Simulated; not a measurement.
## The valence band of Li2CoSnS4 as photoemission sees it

What would valence photoemission of Li2CoSnS4 look like, and what sets its shape? Spin–orbit coupling is left out of the bands throughout.

Calculated with an electronic-structure code; DFT, r2SCAN, plane-wave PAW, default files, scalar-relativistic, in the first sound run; inputs show where later runs differ.

In doubt: on Fe and Co compounds r2SCAN can change the orbital order between nearby geometries, unless the shell is half filled, which bears on forces and vibrations.

### Step 1. The starting structure

It takes space group Pc (No. 7, monoclinic). Conventional cell: a = 6.343 Å, b = 6.718 Å, c = 10.162 Å, α = 90.00°, β = 128.61°, γ = 90.00°. Sn has 4 S at 2.37 to 2.39 Å nearest. Co has 4 S at 2.34 to 2.36 Å nearest. S has 1 Co at 2.36 Å and 1 Sn at 2.38 Å and 2 Li at 2.44 to 2.53 Å nearest. S has 1 Co at 2.35 Å and 1 Sn at 2.38 Å and 2 Li at 2.40 to 2.46 Å nearest. Nearest to S lie 1 Co at 2.34 Å and 2 Li at 2.36 to 2.46 Å and 1 Sn at 2.39 Å. Nearest to S lie 2 Li at 2.35 to 2.42 Å and 1 Co at 2.35 Å and 1 Sn at 2.37 Å. Farther neighbours and most contacts between anions are not listed.

### Step 2. The base run

The base run gives the projected DOS, from which the spectra are built. The DOS is taken on a denser mesh than the density.

Input file input.yaml:

```yaml
crystal:
  lattice:
    - [6.3432, 0.0, 0.0]
    - [0.0, 6.7184, 0.0]
    - [-6.3415369665, 0.0, 7.9403998258]
  atoms:
    - { symbol: Sn, position: [0.25122, 0.82747, 0.45221] }
    - { symbol: Sn, position: [0.25122, 0.17253, 0.95221] }
    - { symbol: Co, position: [0.006, 0.67271, 0.7065], spin: 2.0 }
    - { symbol: Co, position: [0.006, 0.32729, 0.2065], spin: 2.0 }
    - { symbol: S, position: [0.1322, 0.658, 0.2082] }
    - { symbol: S, position: [0.1322, 0.342, 0.7082] }
    - { symbol: S, position: [0.3679, 0.163, 0.4502] }
    - { symbol: S, position: [0.3679, 0.837, 0.9502] }
    - { symbol: S, position: [0.8795, 0.817, 0.4564] }
    - { symbol: S, position: [0.8795, 0.183, 0.9564] }
    - { symbol: S, position: [0.6272, 0.6703, 0.6985] }
    - { symbol: S, position: [0.6272, 0.3297, 0.1985] }
    - { symbol: Li, position: [0.515, 0.34, 0.707] }
    - { symbol: Li, position: [0.515, 0.66, 0.207] }
    - { symbol: Li, position: [0.743, 0.8374, 0.947] }
    - { symbol: Li, position: [0.743, 0.1626, 0.447] }
magnetization:
  spin_polarized: true
kpoints:
  mp_grid: { grid: [4, 4, 4] }
  band_path:
    path:
      - [0.0, 0.0, 0.0]
      - [0.0, 0.5, 0.0]
      - [0.0, 0.5, 0.5]
      - [0.0, 0.0, 0.5]
      - [0.0, 0.0, 0.0]
      - [-0.5, 0.0, 0.5]
      - [-0.5, 0.5, 0.5]
      - [0.0, 0.5, 0.0]
      - [-0.5, 0.5, 0.0]
      - [-0.5, 0.0, 0.0]
    npoints: 6
scf:
  occupations: { method: fermi_dirac, width: 0.02 }
  n_extra_bands: 36
hamiltonian:
  xc: r2scan
  pseudopotentials: { kind: paw }
output:
  forces: true
  stress: true
  dos:
    projected: true
    de: 0.05
    e_range: [-28, 12]
    nscf_kmesh: { grid: [8, 6, 6] }
  fatbands: true
  write_density: true
  write_potential: true
  elf: true
  volumetric_format: npy
```

The run is started by

```console
$ dft run input.yaml --threads 4 --pin off --max-ram 8192MiB --backend cpu --events-out ev --progress --plain --runs-dir out
```

Numbers of over 12 decimals in the logs are rounded to 6 here.

The log of the run:

```text
scf.n_extra_bands = 36 over 61 filled bands (N_el = 122.0): the run solves 97 bands
Engine: dft, aarch64-unknown-linux-gnu
Pseudopotentials: kind: paw
Pseudopotential: Sn, paw, valence charge 14, recommended cutoff 500 eV (meta_gga), Sn.paw
Pseudopotential: Co, paw, valence charge 17, recommended cutoff 500 eV (meta_gga), Co.paw
Pseudopotential: S, paw, valence charge 6, recommended cutoff 500 eV (meta_gga), S.paw
Pseudopotential: Li, paw, valence charge 3, recommended cutoff 500 eV (meta_gga), Li.paw
Functional definition: r2SCAN
  parameter k0 = 0.174
  parameter k1 = 0.065
  parameter a1 = 4.9479
  exchange = r2scan_x(k0 = k0, k1 = k1, a1 = a1)
  correlation = r2scan_c
Crystal: 16 atoms, lattice volume = 338.389 Å³
Basis set: ecut = 500 eV, 8587 PW (Γ), exchange–correlation on 192×200×300 points (64 copies of the dense FFT grid, shifted against one another)
Bands: 97, of which v1, the nominal top of the filled ones, is band 61 counted from 1 (60 counted from 0)
Symmetry: 2 space group operations
Space group: Pc (ITA 7), of the structure as read, at distance tolerance 7.0e-5 Å
Magnetic group: BNS 7.24 (UNI 31), of the structure as read, at distance tolerance 7.0e-5 Å
k-points: 30 of 64 (time reversal used)
Non-local potential: Sn, projectors of the file, l = 0: 2, l = 1: 2, l = 2: 2, l = 3: 2
Non-local potential: Co, projectors of the file, l = 0: 3, l = 1: 2, l = 2: 3, l = 3: 1
Non-local potential: S, projectors of the file, l = 0: 2, l = 1: 2, l = 2: 2
Non-local potential: Li, projectors of the file, l = 0: 3, l = 1: 2, l = 2: 1
PAW form: soft (Blöchl's): semilocal exchange-correlation on the pseudo side does not see the compensation charge
PAW frozen core: Sn, regenerated for the run's functional (the file was generated under x = pbe(κ = 0.804, μ = 0.219515), c = pbe(β = 0.066725))
PAW frozen core: Co, regenerated for the run's functional (the file was generated under x = pbe(κ = 0.804, μ = 0.219515), c = pbe(β = 0.066725))
PAW frozen core: S, regenerated for the run's functional (the file was generated under x = pbe(κ = 0.804, μ = 0.219515), c = pbe(β = 0.066725))
PAW one-centre angular grid: Sn, 590 points (default); XC on 249 of its mesh's 2787 points in the sphere
PAW one-centre angular grid: Co, 590 points (default); XC on 160 Gauss nodes
PAW one-centre angular grid: S, 302 points (default); XC on 160 Gauss nodes
PAW one-centre angular grid: Li, 302 points (default); XC on 327 of its mesh's 2665 points in the sphere
Initial density: superposition of atomic densities (chi_scale 0.1, normalization cell, long waves kept (reshape's long-wave potential 0.01 eV rms))
Starting moments: Σ|m| = 4 μB on 2 of 16 sites
Initial wavefunctions: pseudopotential atomic-orbital guess
Functional: x = r2scan, c = r2scan; τ floored in thin density (d = 2e-4 eV/Å³)
SCF iter   1: F=—  HF=-30419.724129 eV  |F-HF|=—  |Δ(HF+E_count)|=         —  Δρ=5.62e-2 (↑5.62e-2 ↓3.23e-2)  dr2=1.79e1  dr2_τ=5.05e-2  dr2_m=1.41e0  M=6.000 μB ∫|m|=6.002 μB  β_m=0.60  ethr=3.10e-3  ⟨swp⟩=6.2  Hψ=25793  notcnv=0  defer=1231
Mixer restart at iter 1: flushing history
preconditioner: auto → Resta (q_TF=auto, 2.302 Å⁻¹)  ε∞=3.4  [insulator: Δε(μ)=0.236 eV  Ē_g=11.587 eV  σ=0.020 eV  W_gap=0.99  n_scr=72 (ndim 8)  ℏωp=17.8 eV  f_vac=0.000  D(μ)=0.01/eV (n_scr^D=0)  ε∞_Penn≈3.4]
spin=Collinear: Resta preconditioning applied to the charge; magnetization (m = ρ↑ − ρ↓) channel mixes plain (no charge-response kernel on spin).
SCF iter   2: F=—  HF=-30421.019424 eV  |F-HF|=—  |Δ(HF+E_count)|=    1.30e0  Δρ=2.31e-2 (↑1.99e-2 ↓2.31e-2)  dr2=3.32e0  dr2_τ=4.26e-2  dr2_m=6.16e-1  M=6.000 μB ∫|m|=6.024 μB  β_m=1.00  ethr=3.10e-3  ⟨swp⟩=3.0  Hψ=11525  notcnv=0  defer=1540  κ⁻¹=1.0e0(r=1)
SCF iter   3: F=—  HF=-30421.433723 eV  |F-HF|=—  |Δ(HF+E_count)|=   4.14e-1  Δρ=1.13e-2 (↑1.10e-2 ↓1.13e-2)  dr2=1.53e0  dr2_τ=8.49e-3  dr2_m=1.06e-3  M=6.000 μB ∫|m|=6.062 μB  β_m=1.00  ethr=2.72e-3  ⟨swp⟩=2.0  Hψ=7134  notcnv=0  defer=1746  κ⁻¹=7.8e-2(r=2)
SCF iter   4: F=—  HF=-30421.805729 eV  |F-HF|=—  |Δ(HF+E_count)|=   3.72e-1  Δρ=5.89e-3 (↑5.89e-3 ↓5.47e-3)  dr2=4.31e-1  dr2_τ=1.96e-3  dr2_m=5.60e-4  M=6.000 μB ∫|m|=6.082 μB  β_m=1.00  ethr=1.26e-3  ⟨swp⟩=2.0  Hψ=6234  notcnv=0  defer=1746  κ⁻¹=1.8e-2(r=3)
SCF iter   5: F=—  HF=-30421.961521 eV  |F-HF|=—  |Δ(HF+E_count)|=   1.56e-1  Δρ=2.06e-3 (↑1.87e-3 ↓2.06e-3)  dr2=5.90e-2  dr2_τ=2.20e-4  dr2_m=1.69e-4  M=6.000 μB ∫|m|=6.089 μB  β_m=1.00  ethr=3.54e-4  ⟨swp⟩=3.0  Hψ=9171  notcnv=0  defer=1726  κ⁻¹=5.9e-4(r=4)
SCF iter   6: F=—  HF=-30421.962277 eV  |F-HF|=—  |Δ(HF+E_count)|=         —  Δρ=1.39e-3 (↑8.62e-4 ↓1.39e-3)  dr2=1.39e-2  dr2_τ=1.01e-4  dr2_m=1.03e-3  M=6.000 μB ∫|m|=6.083 μB  β_m=1.00  ethr=4.83e-5  ⟨swp⟩=3.0  Hψ=8078  notcnv=0  defer=1688
Mixer restart at iter 6: flushing history
SCF iter   7: F=—  HF=-30421.965937 eV  |F-HF|=—  |Δ(HF+E_count)|=   3.66e-3  Δρ=6.07e-4 (↑6.07e-4 ↓5.93e-4)  dr2=5.29e-3  dr2_τ=3.69e-5  dr2_m=3.22e-6  M=6.000 μB ∫|m|=6.084 μB  β_m=1.00  ethr=1.14e-5  ⟨swp⟩=1.5  Hψ=6051  notcnv=0  defer=1688  κ⁻¹=1.0e0(r=1)
SCF iter   8: F=—  HF=-30421.969088 eV  |F-HF|=—  |Δ(HF+E_count)|=   3.15e-3  Δρ=3.74e-4 (↑3.54e-4 ↓3.74e-4)  dr2=1.80e-3  dr2_τ=1.39e-5  dr2_m=7.44e-6  M=6.000 μB ∫|m|=6.085 μB  β_m=1.00  ethr=4.33e-6  ⟨swp⟩=1.5  Hψ=6007  notcnv=0  defer=1688  κ⁻¹=7.6e-2(r=2)
[...]
SCF iter  10: F=—  HF=-30421.971947 eV  |F-HF|=—  |Δ(HF+E_count)|=   4.72e-4  Δρ=7.70e-5 (↑6.87e-5 ↓7.70e-5)  dr2=8.55e-5  dr2_τ=6.26e-7  dr2_m=2.98e-7  M=6.000 μB ∫|m|=6.085 μB  β_m=1.00  ethr=3.88e-7  ⟨swp⟩=2.4  Hψ=8205  notcnv=0  defer=1688  κ⁻¹=3.3e-3(r=4)
SCF iter  11: F=—  HF=-30421.971940 eV  |F-HF|=—  |Δ(HF+E_count)|=   6.95e-6  Δρ=5.35e-5 (↑3.87e-5 ↓5.35e-5)  dr2=1.10e-5  dr2_τ=2.05e-7  dr2_m=2.60e-7  M=6.000 μB ∫|m|=6.085 μB  β_m=1.00  ethr=7.01e-8  ⟨swp⟩=2.0  Hψ=8462  notcnv=0  defer=1688  κ⁻¹=2.7e-4(r=5)
SCF iter  12: F=—  HF=-30421.971967 eV  |F-HF|=—  |Δ(HF+E_count)|=   2.75e-5  Δρ=4.72e-5 (↑2.92e-5 ↓4.72e-5)  dr2=8.34e-6  dr2_τ=7.78e-8  dr2_m=3.21e-7  M=6.000 μB ∫|m|=6.085 μB  β_m=1.00  ethr=9.03e-9  ⟨swp⟩=2.0  Hψ=9480  notcnv=0  defer=1688  κ⁻¹=1.2e-4(r=6)
SCF iter  13: F=—  HF=-30421.971978 eV  |F-HF|=—  |Δ(HF+E_count)|=   1.04e-5  Δρ=3.35e-5 (↑2.11e-5 ↓3.35e-5)  dr2=2.74e-6  dr2_τ=3.67e-8  dr2_m=1.38e-7  M=6.000 μB ∫|m|=6.085 μB  β_m=1.00  ethr=6.83e-9  ⟨swp⟩=2.9  Hψ=9373  notcnv=0  defer=1688  κ⁻¹=2.4e-5(r=7)
SCF iter  14: F=—  HF=-30421.971990 eV  |F-HF|=—  |Δ(HF+E_count)|=   1.24e-5  Δρ=2.44e-5 (↑1.50e-5 ↓2.44e-5)  dr2=9.46e-7  dr2_τ=2.23e-8  dr2_m=7.67e-8  M=6.000 μB ∫|m|=6.085 μB  β_m=1.00  ethr=2.24e-9  ⟨swp⟩=2.0  Hψ=9480  notcnv=0  defer=1688  κ⁻¹=3.4e-6(r=8)
SCF iter  15: F=—  HF=-30421.971996 eV  |F-HF|=—  |Δ(HF+E_count)|=   5.51e-6  Δρ=1.88e-5 (↑1.16e-5 ↓1.88e-5)  dr2=6.05e-7  dr2_τ=1.13e-8  dr2_m=4.18e-8  M=6.000 μB ∫|m|=6.085 μB  β_m=1.00  ethr=7.76e-10  ⟨swp⟩=2.0  Hψ=9449  notcnv=0  defer=1688  κ⁻¹=1.1e-5(r=8)
SCF iter  16: F=—  HF=-30421.972002 eV  |F-HF|=—  |Δ(HF+E_count)|=   6.28e-6  Δρ=1.03e-5 (↑6.44e-6 ↓1.03e-5)  dr2=2.57e-7  dr2_τ=3.50e-9  dr2_m=1.34e-8  M=6.000 μB ∫|m|=6.085 μB  β_m=1.00  ethr=4.96e-10  ⟨swp⟩=2.3  Hψ=9504  notcnv=0  defer=1688  κ⁻¹=7.1e-6(r=8)
SCF iter  17: F=—  HF=-30421.972004 eV  |F-HF|=—  |Δ(HF+E_count)|=   1.77e-6  Δρ=6.25e-6 (↑4.05e-6 ↓6.25e-6)  dr2=8.32e-8  dr2_τ=1.57e-9  dr2_m=4.65e-9  M=6.000 μB ∫|m|=6.085 μB  β_m=1.00  ethr=2.11e-10  ⟨swp⟩=2.0  Hψ=9480  notcnv=0  defer=1688  κ⁻¹=1.5e-5(r=8)
SCF iter  18: F=—  HF=-30421.972005 eV  |F-HF|=—  |Δ(HF+E_count)|=   8.38e-7  Δρ=3.56e-6 (↑2.43e-6 ↓3.56e-6)  dr2=3.60e-8  dr2_τ=5.10e-10  dr2_m=2.05e-9  M=6.000 μB ∫|m|=6.085 μB  β_m=1.00  ethr=6.82e-11  ⟨swp⟩=2.5  Hψ=9575  notcnv=0  defer=1688  κ⁻¹=2.2e-5(r=8)
SCF iter  19: F=-30421.972005 eV  HF=-30421.972005 eV  |F-HF|=2.88e-8  |Δ(HF+E_count)|=   1.19e-7  Δρ=2.66e-6 (↑1.70e-6 ↓2.66e-6)  dr2=2.46e-8  dr2_τ=2.34e-10  dr2_m=8.57e-10  M=6.000 μB ∫|m|=6.085 μB  ethr=2.95e-11  ⟨swp⟩=16.4  Hψ=51204  notcnv=0
SCF 1 converged in 19 iterations: F = -30421.972005 eV  dr2 = 2.46e-8
  greatest PAW one-centre occupation: 1.006 electrons in one spin orbital (limit 2), on the Co atom at site 3 (counted from 0), in its partial waves of l = 1
this state was not tested for a lower state beside it, because the mixer in use, unlike msr1, does not test its closes by its own steps (another_mixer; see scf.mixing.algorithm and scf.lower_state_search)
NSCF: frozen V_eff on 55 k-points
NSCF: frozen V_eff on 104 k-points
SCF converged after 19 iterations
Magnetization: 6.0000 μB (64.0000 up, 58.0000 down)
Absolute magnetization: 6.0804 μB (∫|ρ↑−ρ↓|, with the PAW one-centre terms)
Spin contamination: 0.0261 ħ² per cell (⟨S²⟩ above its minimum at these occupations)
Per-site moments (μB) at R_I (Å): [(0.00452424, 0.977629), (0.00452424, 0.977629), (2.433637, 0.967182), (2.433637, 0.967182), (0.060653, 0.972699), (0.060653, 0.972699), (0.065214, 0.969645), (0.065214, 0.969645), (0.059140, 0.967182), (0.059140, 0.967182), (0.057021, 0.968722), (0.057021, 0.968722), (0.00452697, 0.968722), (0.00452697, 0.968722), (0.0035569, 0.989902), (0.0035569, 0.989902)]
Free energy (F): -30421.972005 eV
Harris-Foulkes:  -30421.972005 eV  (|F-HF|=2.88e-8)
Internal energy: -30421.972005 eV  (E = F + TS)
E sigma→0 (E₀):  -30421.972005 eV
Fermi energy:    5.235811 eV
--- Per-component energies (eV) ---
  E_band       = -1738.701473
  E_kinetic    = 2208.554862
  E_local      = -13960.327617  (includes V_loc(G=0)·N_el)
  E_nonlocal   = 960.722304
  E_hartree    = 6158.736612
  E_xc         = -1832.320887
  E_vxc        = -1472.933560  (∫ρ·V_xc dr)
  E_paw        = -16348.808290  (= ΣΔE_a)
  E_vpaw       = -1873.226183  (= ΣTr[D̂ρ^β])
  E_aug_tail   = -0.000319  (compensation charges beyond the density's cutoff)
  E_vtau       = 81.019178  (kinetic-family band-sum trace: ∫τ·v_τ [+ j·A + Jᵃ·Aᵃ] dr)
  E_ewald      = -7608.530763
  E_core_change = 0.002093  (= ΣΔE_core)
  E_smearing   = -0.000000  (= −TS)
  E_closure    = 0.000000  (closes the sum)
  Σ components = -30421.972005   (vs F -30421.972005, Δ=0.00e0)
--- Forces (eV/Å), atoms counted from 1 ---
  atom   1  Sn    -0.04938819    -0.04492791    -0.12315331
  atom   2  Sn    -0.04938819     0.04492791    -0.12315331
  atom   3  Co     0.08411764    -0.07008713     0.02856768
  atom   4  Co     0.08411764     0.07008713     0.02856768
  atom   5  S     -0.12692602    -0.49581463    -0.32769976
  atom   6  S     -0.12692602     0.49581463    -0.32769976
  atom   7  S     -0.05785200     0.56589440    -0.37913102
  atom   8  S     -0.05785200    -0.56589440    -0.37913102
  atom   9  S     -0.43320690    -0.05145733     0.44806480
  atom  10  S     -0.43320690     0.05145733     0.44806480
  atom  11  S      0.56023835     0.00070319     0.35006282
  atom  12  S      0.56023835    -0.00070319     0.35006282
  atom  13  Li    -0.11221203    -0.12075872    -0.13580850
  atom  14  Li    -0.11221203     0.12075872    -0.13580850
  atom  15  Li     0.13522313     0.00914574     0.13910168
  atom  16  Li     0.13522313    -0.00914574     0.13910168
  max |Σ_I F_I| component: 1.20e-5 eV/Å
--- Stress (GPa, compression-positive) ---
        0.634149      -0.000000       0.034568
       -0.000000       0.451045      -0.000000
        0.034993      -0.000000       0.226725
  P = ⅓ Tr σ = 0.4373 GPa (4.373 kbar)
--- Band table (eV; the first three rows and the last of 60) ---
  k-point 0 ↑: bands = [... 57 lower, 3.3494, 3.5810, 3.7490, 3.8039, 4.1903, 4.2121, 4.2418, 6.9026, ... 32 higher]
  k-point 1 ↑: bands = [... 57 lower, 3.4286, 3.5847, 3.6554, 3.7057, 3.8719, 4.1394, 4.1697, 7.2219, ... 32 higher]
  k-point 2 ↑: bands = [... 57 lower, 3.3197, 3.4616, 3.4616, 3.8593, 3.8593, 3.9909, 3.9909, 7.6136, ... 32 higher]
  k-point 29 ↓: bands = [... 57 lower, 4.2454, 6.1626, 6.1626, 6.3860, 6.3860, 6.5615, 6.5615, 7.6372, ... 32 higher]
```

The job ended after 14 min (4 threads of Arm Neoverse V2, shared host; peak memory 4.7 GiB).

Numbers from this step:

```yaml
free_energy: -30421.9720 eV
fermi_energy: 5.236 eV
magnetization: 6 μB
absolute_magnetization: 6.080 μB
symmetry_operations: 2
pressure: 0.4373 GPa
gap_on_the_k_mesh: 1.628 eV
zero_of_energy: valence-band maximum
share_of_occupied_states_in_no_projected_shell: 0.0077 of the occupied states in the window
gap_on_the_path: 1.624 eV
least_direct_gap_on_the_path: 1.731 eV
valence_top_on_path: 0.0038 eV
```

The electronic bands at the labelled points (eV, zero at the valence-band maximum; # counts the bands kept):

```csv
point,up #31,up #32,up #33,up #34,down #27,down #28,down #29,down #30
Γ,-0.61,-0.22,-0.20,-0.17,-0.35,-0.19,-0.16,-0.14
halfway,-0.63,-0.56,-0.29,-0.28,-0.36,-0.22,-0.15,-0.06
Z,-0.61,-0.56,-0.46,-0.33,-0.41,-0.29,-0.09,-0.02
halfway,-0.66,-0.60,-0.54,-0.43,-0.38,-0.35,-0.07,0.00
D,-0.72,-0.72,-0.56,-0.56,-0.37,-0.37,-0.01,-0.01
halfway,-0.59,-0.59,-0.40,-0.40,-0.34,-0.34,-0.07,-0.07
B,-0.55,-0.55,-0.42,-0.42,-0.29,-0.29,-0.12,-0.12
halfway,-0.70,-0.54,-0.27,-0.24,-0.34,-0.22,-0.15,-0.13
Γ,-0.61,-0.22,-0.20,-0.17,-0.35,-0.19,-0.16,-0.14
halfway,-0.59,-0.59,-0.32,-0.25,-0.38,-0.27,-0.16,-0.14
A,-0.50,-0.50,-0.42,-0.42,-0.41,-0.41,-0.15,-0.15
halfway,-0.71,-0.71,-0.59,-0.59,-0.43,-0.43,-0.17,-0.17
E,-0.81,-0.81,-0.69,-0.69,-0.47,-0.47,-0.17,-0.17
halfway,-0.78,-0.65,-0.58,-0.46,-0.42,-0.36,-0.12,-0.12
Z,-0.61,-0.56,-0.46,-0.33,-0.41,-0.29,-0.09,-0.02
halfway,-0.74,-0.65,-0.62,-0.54,-0.45,-0.33,-0.15,-0.12
C2,-0.95,-0.80,-0.75,-0.62,-0.56,-0.37,-0.27,-0.15
halfway,-0.85,-0.74,-0.67,-0.62,-0.53,-0.35,-0.24,-0.14
Y2,-0.81,-0.69,-0.67,-0.62,-0.44,-0.41,-0.25,-0.07
```

Of the projections kept (Sn s, Sn p, Co s, Co d, S s, S p, Li s, not projected), the largest for each band there; the rest of the weight can lie on other orbitals:

```csv
point,up #31,up #32,up #33,up #34,down #27,down #28,down #29,down #30
Γ,S p 0.80,S p 0.84,S p 0.85,S p 0.84,Co d 0.84,Co d 0.73,Co d 0.71,Co d 0.67
Z,S p 0.75,S p 0.79,S p 0.82,S p 0.83,Co d 0.83,Co d 0.65,Co d 0.68,Co d 0.65
D,S p 0.78,S p 0.78,S p 0.78,S p 0.78,Co d 0.77,Co d 0.77,Co d 0.63,Co d 0.63
B,S p 0.79,S p 0.79,S p 0.82,S p 0.82,Co d 0.78,Co d 0.78,Co d 0.69,Co d 0.69
Γ,S p 0.80,S p 0.84,S p 0.85,S p 0.84,Co d 0.84,Co d 0.73,Co d 0.71,Co d 0.67
A,S p 0.80,S p 0.80,S p 0.81,S p 0.81,Co d 0.78,Co d 0.78,Co d 0.69,Co d 0.69
```

The DOS has structure finer than the step of the table below, so its rows give means over 1 eV, whole bins alone (the curve runs from -23.5 to 9.80 eV). Peaks (eV: height): total -22.0: 120, -12.2: 30.8, -1.2: 22.9, 2.0: 19.6; S 3p -2.3: 12.5, -1.9: 13.3, -1.6: 13.5, -1.2: 18.3; Co 3d -3.7: 7.12, -0.4: 8.31, -0.1: 7.66, 2.0: 14.8; S 3s -13.2: 9.26, -12.2: 25.6; Sn 5p -12.2: 3.06, -4.1: 2.03, 4.7: 4.97, 5.0: 4.75.

* holds the states left over by the projection beside any projected weight of its own, shared among the starred shells. The DOS by E, zero at the valence-band maximum; means over each step; 7 of 11 lines; values in states/eV/cell:

```csv
E (eV),total,S 3p,Co 3d,S 3s,Sn 5p,Sn 5s,Li 2s
-22,20.0,0.0776,1.7e-4,0.0717,0.00235,6.5e-6,0.00229
-21,0,0,0,0,0,0,0
-20,0,0,0,0,0,0,0
-19,0,0,0,0,0,0,0
-18,0,0,0,0,0,0,0
-17,0,0,0,0,0,0,0
-16,0,0,0,0,0,0,0
-15,0,0,0,0,0,0,0
-14,0.165,0.00393,2.3e-4,0.0965,4.0e-4,0.0250,0.0294
-13,4.21,0.124,0.0201,2.87,0.0510,0.720,0.282
-12,11.6,0.0286,0.107,9.57,1.17,0.0284,0.383
-11,0,0,0,0,0,0,0
-10,0,0,0,0,0,0,0
-9,0,0,0,0,0,0,0
-8,0,0,0,0,0,0,0
-7,3.65,1.59,0.0924,0.561,0.00737,1.28,0.0243
-6,0.347,0.150,0.00446,0.0591,9.6e-4,0.122,0.00173
-5,0.156,0.0941,0.0208,0.00208,0.0219,2.2e-4,0.00146
-4,13.0,6.86,3.85,0.183,1.38,0.0209,0.183
-3,11.5,7.48,2.39,0.238,0.740,0.0305,0.260
-2,15.3,11.3,2.93,0.152,0.283,0.0317,0.280
-1,13.1,10.0,2.51,0.0850,0.122,0.0206,0.0847
0,4.95,1.78,2.97,0.0222,0.0540,0.0176,0.0220
1,0,0,0,0,0,0,0
2,6.00,0.927,4.44,0.0819,0.127,0.0835,0.0113
3,3.91,1.79,0.200,0.223,0.0596,1.24,0.0787
4,0.792,0.137,0.0119,0.0631,0.278,0.0326,0.0163
5,9.61,1.53,0.147,0.735,3.96,0.0600,0.345
6,5.70,0.695,0.0443,0.250,1.10,0.0412,0.452
7,9.27,0.659,0.0497,0.164,0.563,0.0318,0.669
8,12.1,0.545,0.0515,0.134,0.399,0.0414,1.03
9,11.4,0.472,0.0366,0.0974,0.275,0.0459,0.909
```

(Part 1 of 3 ends here.)

[Logs are printed without paths, hosts, clocks, repeated set-up lines and the standing remarks that a program may print on its own settings, such as how far it seeks lower states.]

[Hosts, paths, dates, database ids (printed as entryN), source tags and the programs' standing remarks are cut or masked in the printed files.]

[Maps of the electrostatic potential energy from the program leave out the sawtooth potential of an applied field or a dipole correction, so their vacuum need not be flat; work functions include it.]

[Peak lists hold at most the 14 tallest peaks of each spectrum; further lines can be left out.]
